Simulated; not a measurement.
# How fast states decay through ScHO2, part 3 of 3

How good a tunnel barrier is ScHO2, and along which direction does it leak most?

PBE DFT, plane waves, PAW files (the session's first sound run).

So far, decay constant at the filling level, zone centre (Å⁻¹): step 3 (decaying states in the gap) 0.409; step 6 (complex bands under strain, strain -0.02) 0.416.

## 8. Complex bands under strain, k-mesh 8×8×8, strain 0.02

This step: PBE DFT, plane waves, PAW files; complex bands by layer matching along the plane's normal.

The complex bands of the strained cell.

File input.yaml:

```yaml
crystal:
  lattice:
    - [3.2978416487, 0.0, 0.0]
    - [1.6489208244, 4.7185770792, 0.0]
    - [-1.6489208244, 0.5762202968, 2.7972825786]
  atoms:
    - { symbol: Sc, position: [0.0, 0.0, 0.0] }
    - { symbol: H, position: [0.0, 0.5, 0.5] }
    - { symbol: O, position: [0.179402, 0.230897, 0.589701] }
    - { symbol: O, position: [0.820598, 0.769103, 0.410299] }
kpoints:
  mp_grid: { grid: [8, 8, 8] }
scf:
  occupations: { method: fixed }
hamiltonian:
  xc: pbe
output:
  eigenvalues: true
  transmission:
    leads: [[0, 0]]
    kpoints: [[0.0, 0.0], [0.0, -0.5]]
    e_range: [-1.0, 4.82]
    de: 0.15
```

Launch:

```sh
$ dft run input.yaml --threads 2 --pin off --max-ram 4096MiB --backend cpu --events-out ev --progress --plain --runs-dir out
```

Numbers of over 12 decimals in the logs are rounded to 6 here.

What it wrote:

```text
[...]
Crystal: 4 atoms, lattice volume = 43.529 Å³
Basis set: ecut = 420 eV, 879 PW (Γ)
Bands: 16, of which v1, the nominal top of the filled ones, is band 12 counted from 1 (11 counted from 0)
Symmetry: 12 space group operations
[...]
k-points: 65 of 512
[...]
SCF iter   1: F=—  HF=-3291.745268 eV  |F-HF|=—  |Δ(HF+E_count)|=         —  Δρ=1.66e-3  dr2=8.37e-4  ethr=1.77e-3  ⟨swp⟩=3.2  Hψ=4462  notcnv=0  defer=108
[...]
SCF iter   6: F=-3291.745906 eV  HF=-3291.745906 eV  |F-HF|=3.68e-9  |Δ(HF+E_count)|=   3.09e-7  Δρ=3.74e-6  dr2=2.46e-9  ethr=4.17e-10  ⟨swp⟩=3.8  Hψ=3187  notcnv=0
SCF 1 converged in 6 iterations: F = -3291.745906 eV  dr2 = 2.46e-9
[...]
transmission: 4 of 8 steps passed
transmission: 8 of 8 steps passed
SCF converged after 6 iterations
Free energy (F): -3291.745906 eV
[...]
Internal energy: -3291.745906 eV  (E = F + TS)
E sigma→0 (E₀):  -3291.745906 eV
Fermi energy:    5.272728 eV
[...]
--- Band table (eV; the first three rows and the last of 65) ---
  k-point 0: bands = [... 8 lower, 3.2055, 4.7426, 4.7426, 5.1399, 9.7118, 9.8144, 9.8144, 10.9803]
  k-point 1: bands = [... 8 lower, 3.2774, 4.2393, 4.6279, 5.1925, 9.7022, 9.8986, 10.0038, 11.4949]
  k-point 2: bands = [... 8 lower, 3.3993, 3.4522, 4.4476, 5.1222, 9.5634, 10.1328, 10.4028, 12.1009]
  k-point 64: bands = [... 8 lower, 3.1421, 3.1948, 4.1994, 4.3798, 9.7398, 10.2536, 10.6393, 12.0178]
--- Transmission ---
  basis      : 139 plane waves across, 4 finite elements along
  points     : 2, as listed
[...]
crystal 0  : O2Sc1H1, at the sites [0, 0], period 2.7973 Å: whole cells are its period
[...]
channels       : 0.000000e0 a spin
[...]
slowest decay  : 0.3997 /Å at (0.0000, 0.0000)
```

It took 13 s on 2 threads of AMD EPYC 7R43, shared host; peak memory 0.44 GiB.

Numbers from this step:

```yaml
level_to_which_the_leads_are_filled: 1.912 eV from the Fermi level
decay_constant_at_the_filling_level_zone_centre: 0.3997 Å⁻¹
decay_constant_at_the_filling_level_slowest_listed_point: 0.3997 Å⁻¹
```

K parallel (0, 0); values up to 1.5 1/Å, a degenerate pair printed once or twice; energies at which all values exceed this have no row. Table of Im kz of the slowest decaying states by energy, zero at the highest filled level on the SCF mesh:

```
energy (eV)  decay 1 (Å⁻¹)  decay 2 (Å⁻¹)  decay 3 (Å⁻¹)  decay 4 (Å⁻¹)
      -1.00          0.284          0.459          0.882              -
      -0.70          0.306          0.427          0.892              -
      -0.55          0.396          0.443          0.897              -
      -0.25          0.224          0.363          0.584          0.904
      -0.10          0.212          0.429          0.632          0.907
       0.05          0.242          0.251          0.476          0.672
       0.20          0.278          0.333          0.513          0.706
       0.35          0.300          0.392          0.543          0.736
       0.65          0.335          0.472          0.586          0.786
       0.80          0.349          0.501          0.602          0.807
       1.10          0.370          0.548          0.624          0.844
       1.25          0.379          0.567          0.632          0.860
       1.55          0.392          0.597          0.641          0.888
       1.70          0.396          0.609          0.643          0.900
       2.00          0.402          0.628          0.642          0.910
       2.15          0.403          0.635          0.638          0.907
       2.45          0.402          0.626          0.645          0.898
       2.60          0.400          0.618          0.647          0.893
       2.90          0.392          0.595          0.648          0.878
       3.05          0.386          0.580          0.646          0.868
       3.35          0.370          0.543          0.637          0.836
       3.50          0.359          0.520          0.630          0.810
       3.80          0.329          0.461          0.612          0.696
       3.95          0.308          0.422          0.560          0.602
       4.25          0.232          0.313          0.605          0.967
       4.40          0.129          0.225          0.626          0.930
       4.70          0.360          0.529          0.716          0.939
```

K parallel (0, -0.5); values up to 1.5 1/Å, a degenerate pair printed once or twice; energies at which all values exceed this have no row. The Im kz of the slowest decaying states by energy, zero at the highest filled level on the SCF mesh:

```
energy (eV)  decay 1 (Å⁻¹)  decay 2 (Å⁻¹)  decay 3 (Å⁻¹)  decay 4 (Å⁻¹)
      -1.00          0.600          0.995           1.27           1.31
      -0.70          0.627           1.14           1.29           1.37
      -0.55          0.231          0.639           1.14           1.28
      -0.25          0.385          0.659           1.14           1.26
      -0.10         0.0698          0.105          0.432          0.667
       0.05          0.183          0.273          0.471          0.675
       0.20          0.245          0.360          0.503          0.681
       0.35          0.290          0.421          0.530          0.687
       0.65          0.356          0.503          0.572          0.695
       0.80          0.382          0.533          0.589          0.698
       1.10          0.424          0.576          0.615          0.701
       1.25          0.442          0.591          0.625          0.702
       1.55          0.470          0.613          0.639          0.700
       1.70          0.482          0.620          0.643          0.698
       2.00          0.502          0.626          0.644          0.691
       2.15          0.510          0.627          0.641          0.686
       2.45          0.523          0.621          0.626          0.672
       2.60          0.528          0.613          0.615          0.664
       2.90          0.534          0.571          0.597          0.644
       3.05          0.536          0.541          0.584          0.632
       3.35          0.452          0.535          0.551          0.605
       3.50          0.386          0.529          0.533          0.589
       3.80          0.114          0.473          0.524          0.551
       3.95          0.436          0.516          0.529          0.815
       4.25          0.332          0.479          0.490          0.796
       4.40          0.248          0.455          0.468          0.785
       4.70          0.352          0.425          0.760          0.813
```

At the listed wavevectors the last open channel is at -0.10 eV and the next at +3.95 eV on the grid. At +1.85 eV, the grid energy nearest the filling level (the middle of the gap on the SCF mesh), the slowest state at the listed wavevectors decays with κ = 0.400 Å⁻¹, its amplitude falling by e over 2.5 Å; the first such run, plane (101), gave 0.409 Å⁻¹ over as many of its listed wavevectors.

## 9. A check of the settings

This step: PBE DFT, plane waves, PAW files; complex bands by layer matching along the plane's normal; changed: output.transmission.kpoints = [[0, 0]], output.transmission.kmesh = [4, 4], scf.max_iter = 50.

This run repeats an earlier one, its twin (the complex run, plane (101)), with three settings changed (output.transmission.kpoints, scf.max_iter, output.transmission.kmesh; files written aside). The setting was drawn as a possible misstep, on purpose. Where the input is shown as a difference, that is against the step before, not the twin.

File input.yaml:

```yaml
crystal:
  lattice:
    - [3.233178087, 0.0, 0.0]
    - [1.6165890435, 4.62605596, 0.0]
    - [-1.6165890435, 0.5649218596, 2.7424339006]
  atoms:
    - { symbol: Sc, position: [0.0, 0.0, 0.0] }
    - { symbol: H, position: [0.0, 0.5, 0.5] }
    - { symbol: O, position: [0.179402, 0.230897, 0.589701] }
    - { symbol: O, position: [0.820598, 0.769103, 0.410299] }
kpoints:
  mp_grid: { grid: [9, 9, 9] }
scf:
  occupations: { method: fixed }
  max_iter: 50
hamiltonian:
  xc: pbe
output:
  eigenvalues: true
  transmission:
    leads: [[0, 0]]
    kpoints: [[0, 0]]
    e_range: [-1.0, 4.97]
    de: 0.15
    kmesh: [4, 4]
```

What it wrote:

```text
Error: inconsistent input (output.transmission.kmesh, output.transmission.kpoints): both name the wavevectors across the current: give one
```

Run time: 0.11 s. Hardware: 2 threads; peak memory 0.09 GiB.

The program refused the input before any cycle.

The program's message: “Error: inconsistent input (output.transmission.kmesh, output.transmission.kpoints): both name the wavevectors across the current: give one”

The change that led to it: output.transmission.kpoints = [[0, 0]] and output.transmission.kmesh = [4, 4].

## 10. Outcome

| Item | Value |
| --- | --- |
| band gap | 3.97 eV |
| least decay constant at mid-gap, normal to (101) | 0.409 Å⁻¹ |
| least decay constant on a mesh, normal to (101) | 0.409 Å⁻¹ |
| least decay constant, strain -0.02 | 0.416 Å⁻¹ |
| least decay constant, strain +0.02 | 0.400 Å⁻¹ |

What this shows: With PBE, the slowest decay at the wavevectors tried is κ = 0.409 Å⁻¹, normal to (101). Through such a film the transmission near mid-gap falls as exp(−2κd), a factor of ten every 2.8 Å. A free electron under a barrier of half the gap would need a mass of 0.32 mₑ to decay at this rate. A semilocal functional narrows gaps, so real decay constants are likely larger.

[Logs are printed without paths, hosts, clocks, repeated set-up lines and the standing remarks that a program may print on its own settings, such as how far it seeks lower states.]

[Hosts, paths, dates, database ids (printed as entryN), source tags and the programs' standing remarks are cut or masked in the printed files.]
